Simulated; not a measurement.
**Si2Ni: parallel and opposed starts**

A self-consistent run ends on one state, which hangs on the start. Several orders of Si2Ni are therefore started and their energies compared.

Method: PBEsol; plane-wave spin-polarised DFT, collinear, default PAW files, self-consistent single point.

### Step 1. The structure

It takes space group Fm-3m (No. 225, cubic). Conventional cell: a = 5.406 Å, b = 5.406 Å, c = 5.406 Å, α = 90.00°, β = 90.00°, γ = 90.00°. Si has 4 Ni at 2.34 Å nearest. Nearest to Ni lie 8 Si at 2.34 Å. Farther neighbours are not listed.

### Step 2. Run 1 (ferro +)

The first start has every moment pointing the same way.

File input.yaml:

```yaml
crystal:
  lattice:
    - [0.0, 2.703, 2.703]
    - [2.703, 0.0, 2.703]
    - [2.703, 2.703, 0.0]
  atoms:
    - { symbol: Si, position: [0.25, 0.25, 0.25] }
    - { symbol: Si, position: [0.75, 0.75, 0.75] }
    - { symbol: Ni, position: [0.0, 0.0, 0.0], spin: 1.0 }
magnetization:
  spin_polarized: true
kpoints:
  mp_grid: { grid: [12, 12, 12] }
hamiltonian:
  xc: pbesol
scf:
  occupations: { method: fermi_dirac, width: 0.15 }
  lower_state_search: "off"
checkpoint:
  write: ground.run
  compress: false
  write_wavefunctions: false
  write_every: 100000
```

Run with:

```bash
$ dft run input.yaml --threads 2 --pin off --max-ram 5120MiB --backend cpu --events-out ev --progress --plain --runs-dir out
```

Numbers of over 12 decimals in the logs are rounded to 6 here.

Output:

```text
Engine: dft, aarch64-unknown-linux-gnu
Pseudopotentials: kind: paw
Pseudopotential: Si, paw, valence charge 4, recommended cutoff 420 eV (normal), Si.paw
Pseudopotential: Ni, paw, valence charge 18, recommended cutoff 420 eV (normal), Ni.paw
Functional definition: PBEsol
  exchange = pbesol_x
  correlation = pbesol_c
Crystal: 3 atoms, lattice volume = 39.497 Å³
Basis set: ecut = 420 eV, 749 PW (Γ)
Bands: 18, of which v1, the nominal top of the filled ones, is band 13 counted from 1 (12 counted from 0)
Symmetry: 48 space group operations
Space group: Fm-3m (ITA 225), of the structure as read, at distance tolerance 3.4e-5 Å
Magnetic group: BNS 225.116 (UNI 1618), of the structure as read, at distance tolerance 3.4e-5 Å
k-points: 72 of 1728
Non-local potential: Si, projectors of the file, l = 0: 2, l = 1: 2, l = 2: 2
Non-local potential: Ni, projectors of the file, l = 0: 3, l = 1: 2, l = 2: 3, l = 3: 1
PAW form: soft (Blöchl's): semilocal exchange-correlation on the pseudo side does not see the compensation charge
PAW frozen core: Si, regenerated for the run's functional, and the local potential with it (the file was generated under x = pbe(κ = 0.804, μ = 0.219515), c = pbe(β = 0.066725))
PAW frozen core: Ni, regenerated for the run's functional, and the local potential with it (the file was generated under x = pbe(κ = 0.804, μ = 0.219515), c = pbe(β = 0.066725))
PAW one-centre angular grid: Si, 110 points (default); XC on 64 Gauss nodes
PAW one-centre angular grid: Ni, 590 points (default); XC on 64 Gauss nodes
Initial density: superposition of atomic densities (chi_scale 0.1, normalization cell)
Starting moments: Σ|m| = 1 μB on 1 of 3 sites
Initial wavefunctions: pseudopotential atomic-orbital guess
Functional: x = pbesol(κ = 0.804, μ = 0.123457), c = pbesol(β = 0.046)
SCF iter   1: F=—  HF=-7050.020267 eV  |F-HF|=—  |Δ(HF+E_count)|=         —  Δρ=9.64e-2 (↑2.99e-2 ↓9.64e-2)  dr2=3.90e0  dr2_m=1.14e0  M=0.134 μB ∫|m|=0.236 μB  β_m=0.30  ethr=3.10e-3  ⟨swp⟩=5.3  Hψ=12473  notcnv=0
preconditioner: auto → Kerker (q_TF=auto, 2.545 Å⁻¹)  [metal: Δε(μ)=0.011 eV  Ē_g=9.536 eV  σ=0.150 eV  W_gap=0.02  n_scr=14 (ndim 8)  ℏωp=25.1 eV  f_vac=0.000  D(μ)=0.76/eV (n_scr^D=0)]
spin=Collinear: Kerker preconditioning applied to the charge; magnetization (m = ρ↑ − ρ↓) channel mixes plain (no charge-response kernel on spin).
SCF iter   2: F=—  HF=-7049.668958 eV  |F-HF|=—  |Δ(HF+E_count)|=   3.51e-1  Δρ=5.84e-2 (↑5.84e-2 ↓3.38e-2)  dr2=9.15e-1  dr2_m=5.60e-1  M=0.127 μB ∫|m|=0.245 μB  β_m=0.30  ethr=3.10e-3  ⟨swp⟩=2.2  Hψ=5274  notcnv=0
SCF iter   3: F=—  HF=-7049.541772 eV  |F-HF|=—  |Δ(HF+E_count)|=   1.27e-1  Δρ=4.23e-2 (↑2.86e-2 ↓4.23e-2)  dr2=8.13e-1  dr2_m=3.61e-1  M=0.097 μB ∫|m|=0.189 μB  β_m=0.30  ethr=3.10e-3  ⟨swp⟩=2.2  Hψ=4207  notcnv=0
SCF iter   4: F=—  HF=-7049.315415 eV  |F-HF|=—  |Δ(HF+E_count)|=   2.26e-1  Δρ=3.26e-2 (↑3.26e-2 ↓1.39e-2)  dr2=1.34e-1  dr2_m=1.89e-1  M=0.095 μB ∫|m|=0.178 μB  β_m=0.30  ethr=3.10e-3  ⟨swp⟩=2.5  Hψ=4982  notcnv=0
SCF iter   5: F=—  HF=-7049.324293 eV  |F-HF|=—  |Δ(HF+E_count)|=   8.88e-3  Δρ=2.21e-2 (↑2.21e-2 ↓1.54e-2)  dr2=2.81e-2  dr2_m=1.25e-1  M=0.074 μB ∫|m|=0.144 μB  β_m=0.30  ethr=5.15e-4  ⟨swp⟩=1.6  Hψ=3489  notcnv=0
SCF iter   6: F=—  HF=-7049.328389 eV  |F-HF|=—  |Δ(HF+E_count)|=   4.10e-3  Δρ=1.55e-2 (↑1.44e-2 ↓1.55e-2)  dr2=5.02e-4  dr2_m=8.07e-2  M=0.059 μB ∫|m|=0.118 μB  β_m=0.30  ethr=1.08e-4  ⟨swp⟩=2.4  Hψ=4551  notcnv=0
SCF iter   7: F=—  HF=-7049.334864 eV  |F-HF|=—  |Δ(HF+E_count)|=   6.48e-3  Δρ=1.45e-2 (↑9.68e-3 ↓1.45e-2)  dr2=6.16e-3  dr2_m=5.28e-2  M=0.047 μB ∫|m|=0.097 μB  β_m=0.30  ethr=1.93e-6  ⟨swp⟩=2.2  Hψ=4193  notcnv=0
SCF iter   8: F=—  HF=-7049.340253 eV  |F-HF|=—  |Δ(HF+E_count)|=   5.39e-3  Δρ=1.05e-2 (↑8.87e-3 ↓1.05e-2)  dr2=8.89e-4  dr2_m=3.41e-2  M=0.038 μB ∫|m|=0.080 μB  β_m=0.30  ethr=1.93e-6  ⟨swp⟩=2.0  Hψ=4721  notcnv=0
SCF iter   9: F=—  HF=-7049.342266 eV  |F-HF|=—  |Δ(HF+E_count)|=   2.01e-3  Δρ=8.59e-3 (↑7.07e-3 ↓8.59e-3)  dr2=7.73e-4  dr2_m=2.22e-2  M=0.030 μB ∫|m|=0.066 μB  β_m=0.30  ethr=1.93e-6  ⟨swp⟩=2.3  Hψ=3388  notcnv=0
Mixer restart at iter 9: flushing history
spin-set hold released at iteration 9 (site moments contracting): the magnetisation degrees of freedom join the quasi-Newton model from the next iteration; the mixer history was flushed
SCF iter  10: F=—  HF=-7049.343492 eV  |F-HF|=—  |Δ(HF+E_count)|=   1.23e-3  Δρ=6.32e-3 (↑6.30e-3 ↓6.32e-3)  dr2=2.37e-5  dr2_m=1.44e-2  M=0.025 μB ∫|m|=0.054 μB  β_m=0.59  ethr=1.93e-6  ⟨swp⟩=1.5  Hψ=3063  notcnv=0
SCF iter  11: F=—  HF=-7049.348824 eV  |F-HF|=—  |Δ(HF+E_count)|=   5.33e-3  Δρ=6.31e-3 (↑3.55e-3 ↓6.31e-3)  dr2=2.46e-2  dr2_m=6.99e-4  M=0.005 μB ∫|m|=0.014 μB  β_m=0.65  ethr=9.12e-8  ⟨swp⟩=3.5  Hψ=6382  notcnv=0
SCF iter  12: F=—  HF=-7049.345921 eV  |F-HF|=—  |Δ(HF+E_count)|=   2.90e-3  Δρ=7.89e-4 (↑7.89e-4 ↓5.35e-4)  dr2=4.55e-4  dr2_m=1.02e-5  M=0.000 μB ∫|m|=0.003 μB  β_m=0.81  ethr=9.12e-8  ⟨swp⟩=4.0  Hψ=7411  notcnv=0
SCF iter  13: F=—  HF=-7049.345901 eV  |F-HF|=—  |Δ(HF+E_count)|=   2.00e-5  Δρ=3.72e-4 (↑3.72e-4 ↓2.71e-4)  dr2=1.10e-4  dr2_m=1.38e-6  M=0.000 μB ∫|m|=0.001 μB  β_m=0.85  ethr=9.12e-8  ⟨swp⟩=2.1  Hψ=3982  notcnv=0
SCF iter  14: F=—  HF=-7049.345890 eV  |F-HF|=—  |Δ(HF+E_count)|=   1.09e-5  Δρ=4.57e-5 (↑3.04e-5 ↓4.57e-5)  dr2=1.45e-6  dr2_m=3.93e-8  M=0.000 μB ∫|m|=0.000 μB  β_m=0.92  ethr=9.12e-8  ⟨swp⟩=2.3  Hψ=3873  notcnv=0
iter 15 did not close the SCF: its close was put off for a magnetic moment that had not settled (scf_convergence_deferred on its scf_iter line)
SCF iter  15: F=-7049.345890 eV  HF=-7049.345890 eV  |F-HF|=6.90e-8  |Δ(HF+E_count)|=   1.11e-8  Δρ=1.11e-5 (↑4.43e-6 ↓1.11e-5)  dr2=5.95e-8  dr2_m=6.00e-9  M=0.000 μB ∫|m|=0.000 μB  β_m=0.89  ethr=3.85e-10  ⟨swp⟩=1.9  Hψ=6717  notcnv=0
iter 16 did not close the SCF: its close was put off for a magnetic moment that had not settled (scf_convergence_deferred on its scf_iter line)
SCF iter  16: F=-7049.345890 eV  HF=-7049.345890 eV  |F-HF|=2.01e-10  |Δ(HF+E_count)|=   2.62e-9  Δρ=9.02e-7 (↑9.02e-7 ↓5.35e-7)  dr2=5.91e-10  dr2_m=1.07e-10  M=0.000 μB ∫|m|=0.000 μB  β_m=0.95  ethr=2.29e-10  ⟨swp⟩=1.0  Hψ=6709  notcnv=0
SCF iter  17: F=-7049.345890 eV  HF=-7049.345890 eV  |F-HF|=4.09e-11  |Δ(HF+E_count)|=  3.13e-10  Δρ=3.14e-7 (↑3.14e-7 ↓1.93e-7)  dr2=1.14e-10  dr2_m=3.31e-12  M=-0.000 μB ∫|m|=0.000 μB  ethr=2.27e-12  ⟨swp⟩=1.2  Hψ=7150  notcnv=0
WARN: the starting moments were not kept: the SCF closed with an absolute magnetisation of 1.9e-6 μB, where they sum to 1 μB in size (1 site). That is at most 0.1 of that sum. Measured as dr2_m measures the in/out step, that magnetisation stands 2.7e-12 eV from none, at or under the dr2_threshold of 1.0e-7 eV: it is no larger than a step whose dr2_m would equal this threshold. The system may hold no moment; this SCF  [...]
SCF 1 converged in 17 iterations: F = -7049.345890 eV  dr2 = 1.14e-10
  greatest PAW one-centre occupation: 1.001 electrons in one spin orbital (limit 2), on the Ni atom at site 2 (counted from 0), in its partial waves of l = 1
SCF converged after 17 iterations
Magnetization: -0.0000 μB (13.0000 up, 13.0000 down)
Absolute magnetization: 0.0000 μB (∫|ρ↑−ρ↓|, with the PAW one-centre terms)
Spin contamination: 0.0000 ħ² per cell (⟨S²⟩ above its minimum at these occupations)
Per-site moments (μB) at R_I (Å): [(-7.851137356632308e-9, 0.965607), (-7.851137379350044e-9, 0.965607), (-6.508547300908654e-7, 0.965607)]
Free energy (F): -7049.345890 eV
Harris-Foulkes:  -7049.345890 eV  (|F-HF|=4.09e-11)
Internal energy: -7049.280256 eV  (E = F + TS)
E sigma→0 (E₀):  -7049.313073 eV
Entropy (-TS):   -0.065634 eV (-21.878 meV/atom)
Fermi energy:    13.158813 eV
--- Per-component energies (eV) ---
  E_band       = -345.476472
  E_kinetic    = 370.985521
  E_local      = -4906.064884  (includes V_loc(G=0)·N_el)
  E_nonlocal   = 680.746437
  E_hartree    = 2119.837291
  E_xc         = -198.263164
  E_vxc        = -208.925326  (∫ρ·V_xc dr)
  E_paw        = -2588.933487  (= ΣΔE_a)
  E_vpaw       = -521.892461  (= ΣTr[D̂ρ^β])
  E_aug_tail   = 0.000475  (compensation charges beyond the density's cutoff)
  E_ewald      = -2527.848854
  E_core_change = 0.260410  (= ΣΔE_core)
  E_smearing   = -0.065634  (= −TS)
  E_closure    = 0.000000  (closes the sum)
  Σ components = -7049.345890   (vs F -7049.345890, Δ=0.00e0)
```

It took 5.3 s on 2 threads of Arm Neoverse V1, shared host; peak memory 0.34 GiB.

The column dr2 measures how far the density is from self-consistency, as an energy; F and HF (Harris–Foulkes) agree once it is small.

The site moment vanishes on all atoms.

The run ends non-magnetic by the rule used here (no moment over 0.15 μB; the largest is 0.000).

### Step 3. Start 2: antiferro q=(0,0,1/2) +−

Wavevectors q are in fractions of the reciprocal vectors of the first cell as typed.

Opposed moments come next; the k mesh has the same density, so that energies compare.

This order needs a doubled cell of 6 atoms.

input.yaml, the sections that differ from step 2:

```yaml
crystal:
  lattice:
    - [0.0, 2.703, 2.703]
    - [2.703, 0.0, 2.703]
    - [5.406, 5.406, 0.0]
  atoms:
    - { symbol: Si, position: [0.25, 0.25, 0.125] }
    - { symbol: Si, position: [0.25, 0.25, 0.625] }
    - { symbol: Si, position: [0.75, 0.75, 0.375] }
    - { symbol: Si, position: [0.75, 0.75, 0.875] }
    - { symbol: Ni, position: [0.0, 0.0, 0.0], spin: 1.0 }
    - { symbol: Ni, position: [0.0, 0.0, 0.5], spin: -1.0 }
kpoints:
  mp_grid: { grid: [12, 12, 6] }
output:
  write_density: true
  write_potential: true
  elf: true
  volumetric_format: npy
# magnetization, hamiltonian, scf, checkpoint: as in step 2
```

Output:

```text
band count auto-derived: 34 (N_el = 52.0; filled up to band 26; 33 by the electrons, moments and atoms)
[...]
Crystal: 6 atoms, lattice volume = 78.995 Å³
Basis set: ecut = 420 eV, 1527 PW (Γ)
Bands: 34, of which v1, the nominal top of the filled ones, is band 26 counted from 1 (25 counted from 0)
Symmetry: 12 space group operations
[...]
k-points: 98 of 864
[...]
Starting moments: Σ|m| = 2 μB on 2 of 6 sites
Starting magnetic order: antiferromagnet; a translation exchanges its spin sublattices: spin-degenerate at every k-point
[...]
SCF iter   1: F=—  HF=-14100.037275 eV  |F-HF|=—  |Δ(HF+E_count)|=         —  Δρ=7.22e-2 (↑7.22e-2 ↓7.22e-2)  dr2=7.87e0  dr2_m=2.35e0  M=0.000 μB ∫|m|=0.458 μB  β_m=0.30  ethr=3.10e-3  ⟨swp⟩=6.2  Hψ=14324  notcnv=0
[...]
SCF iter  16: F=-14098.691780 eV  HF=-14098.691780 eV  |F-HF|=9.64e-11  |Δ(HF+E_count)|=  9.88e-10  Δρ=4.00e-7 (↑4.00e-7 ↓4.00e-7)  dr2=7.44e-10  dr2_m=5.77e-12  M=0.000 μB ∫|m|=0.000 μB  ethr=8.26e-12  ⟨swp⟩=1.0  Hψ=9004  notcnv=0
[...]
SCF 1 converged in 16 iterations: F = -14098.691780 eV  dr2 = 7.44e-10
[...]
SCF converged after 16 iterations
Magnetization: 0.0000 μB (26.0000 up, 26.0000 down)
Absolute magnetization: 0.0000 μB (∫|ρ↑−ρ↓|, with the PAW one-centre terms)
[...]
Per-site moments (μB) at R_I (Å): [(-1.3983268780300114e-7, 0.965607), (1.3983268780300093e-7, 0.965607), (1.3983268789630994e-7, 0.965607), (-1.398326878963099e-7, 0.965607), (7.829229152485087e-8, 0.965607), (-7.829229152485087e-8, 0.965607)]
Free energy (F): -14098.691780 eV
[...]
Internal energy: -14098.560512 eV  (E = F + TS)
E sigma→0 (E₀):  -14098.626146 eV
Entropy (-TS):   -0.131268 eV (-21.878 meV/atom)
Fermi energy:    13.158809 eV
[...]
--- Band table (eV; the first three rows and the last of 196) ---
  k-point 0 ↑: bands = [... 22 lower, 11.7216, 12.8936, 14.9090, 14.9090, 14.9090, 14.9151, 15.0041, 15.0041, ... 4 higher]
  k-point 1 ↑: bands = [... 22 lower, 11.9249, 12.7374, 13.9085, 14.3779, 14.3779, 14.8424, 15.0710, 15.0710, ... 4 higher]
  k-point 2 ↑: bands = [... 22 lower, 12.4191, 12.4191, 13.7036, 13.7036, 13.8749, 14.6180, 15.2820, 15.2820, ... 4 higher]
  k-point 97 ↓: bands = [... 22 lower, 10.2308, 10.2308, 10.9018, 10.9018, 14.0024, 14.0024, 16.3363, 16.3363, ... 4 higher]
```

Wall time 15 s (2 threads); peak memory 0.58 GiB.

The site moment vanishes on all atoms.

The run ends non-magnetic by the rule used here (no moment over 0.15 μB; the largest is 0.000).

### Step 4. Results

* lowest state found: non-magnetic
* starts that kept a moment: 0 of 2

What this shows: None of the 2 starts keeps a moment, so these runs find no magnetism at this level; orders in larger cells may still exist. The runs' energies spread over under 0.001 meV an atom.

Caveats: Only free energies at a smearing of 0.15 eV are compared; with states at the Fermi level the differences shift at zero width. Only 1 distinct end states were reached, which is no proof of the ground state: further patterns and wavevectors are not in the ranking. The cell is a database entry; whether it is the phase that this substance takes at low temperature was not checked, so the results belong to this structure alone. The program's own search for lower states was off in the run that this rests on.

[Logs and program files are shortened in this print: banners, set-up blocks, solver, clock and traceback lines can be left out without a mark of their own.]

[Logs are printed without paths, hosts, clocks, repeated set-up lines and the standing remarks that a program may print on its own settings, such as how far it seeks lower states.]

[Hosts, paths, dates, database ids (printed as entryN), source tags and the programs' standing remarks are cut or masked in the printed files.]

[Where a cell is said to come from a database of computed structures, the database is the Materials Project.]
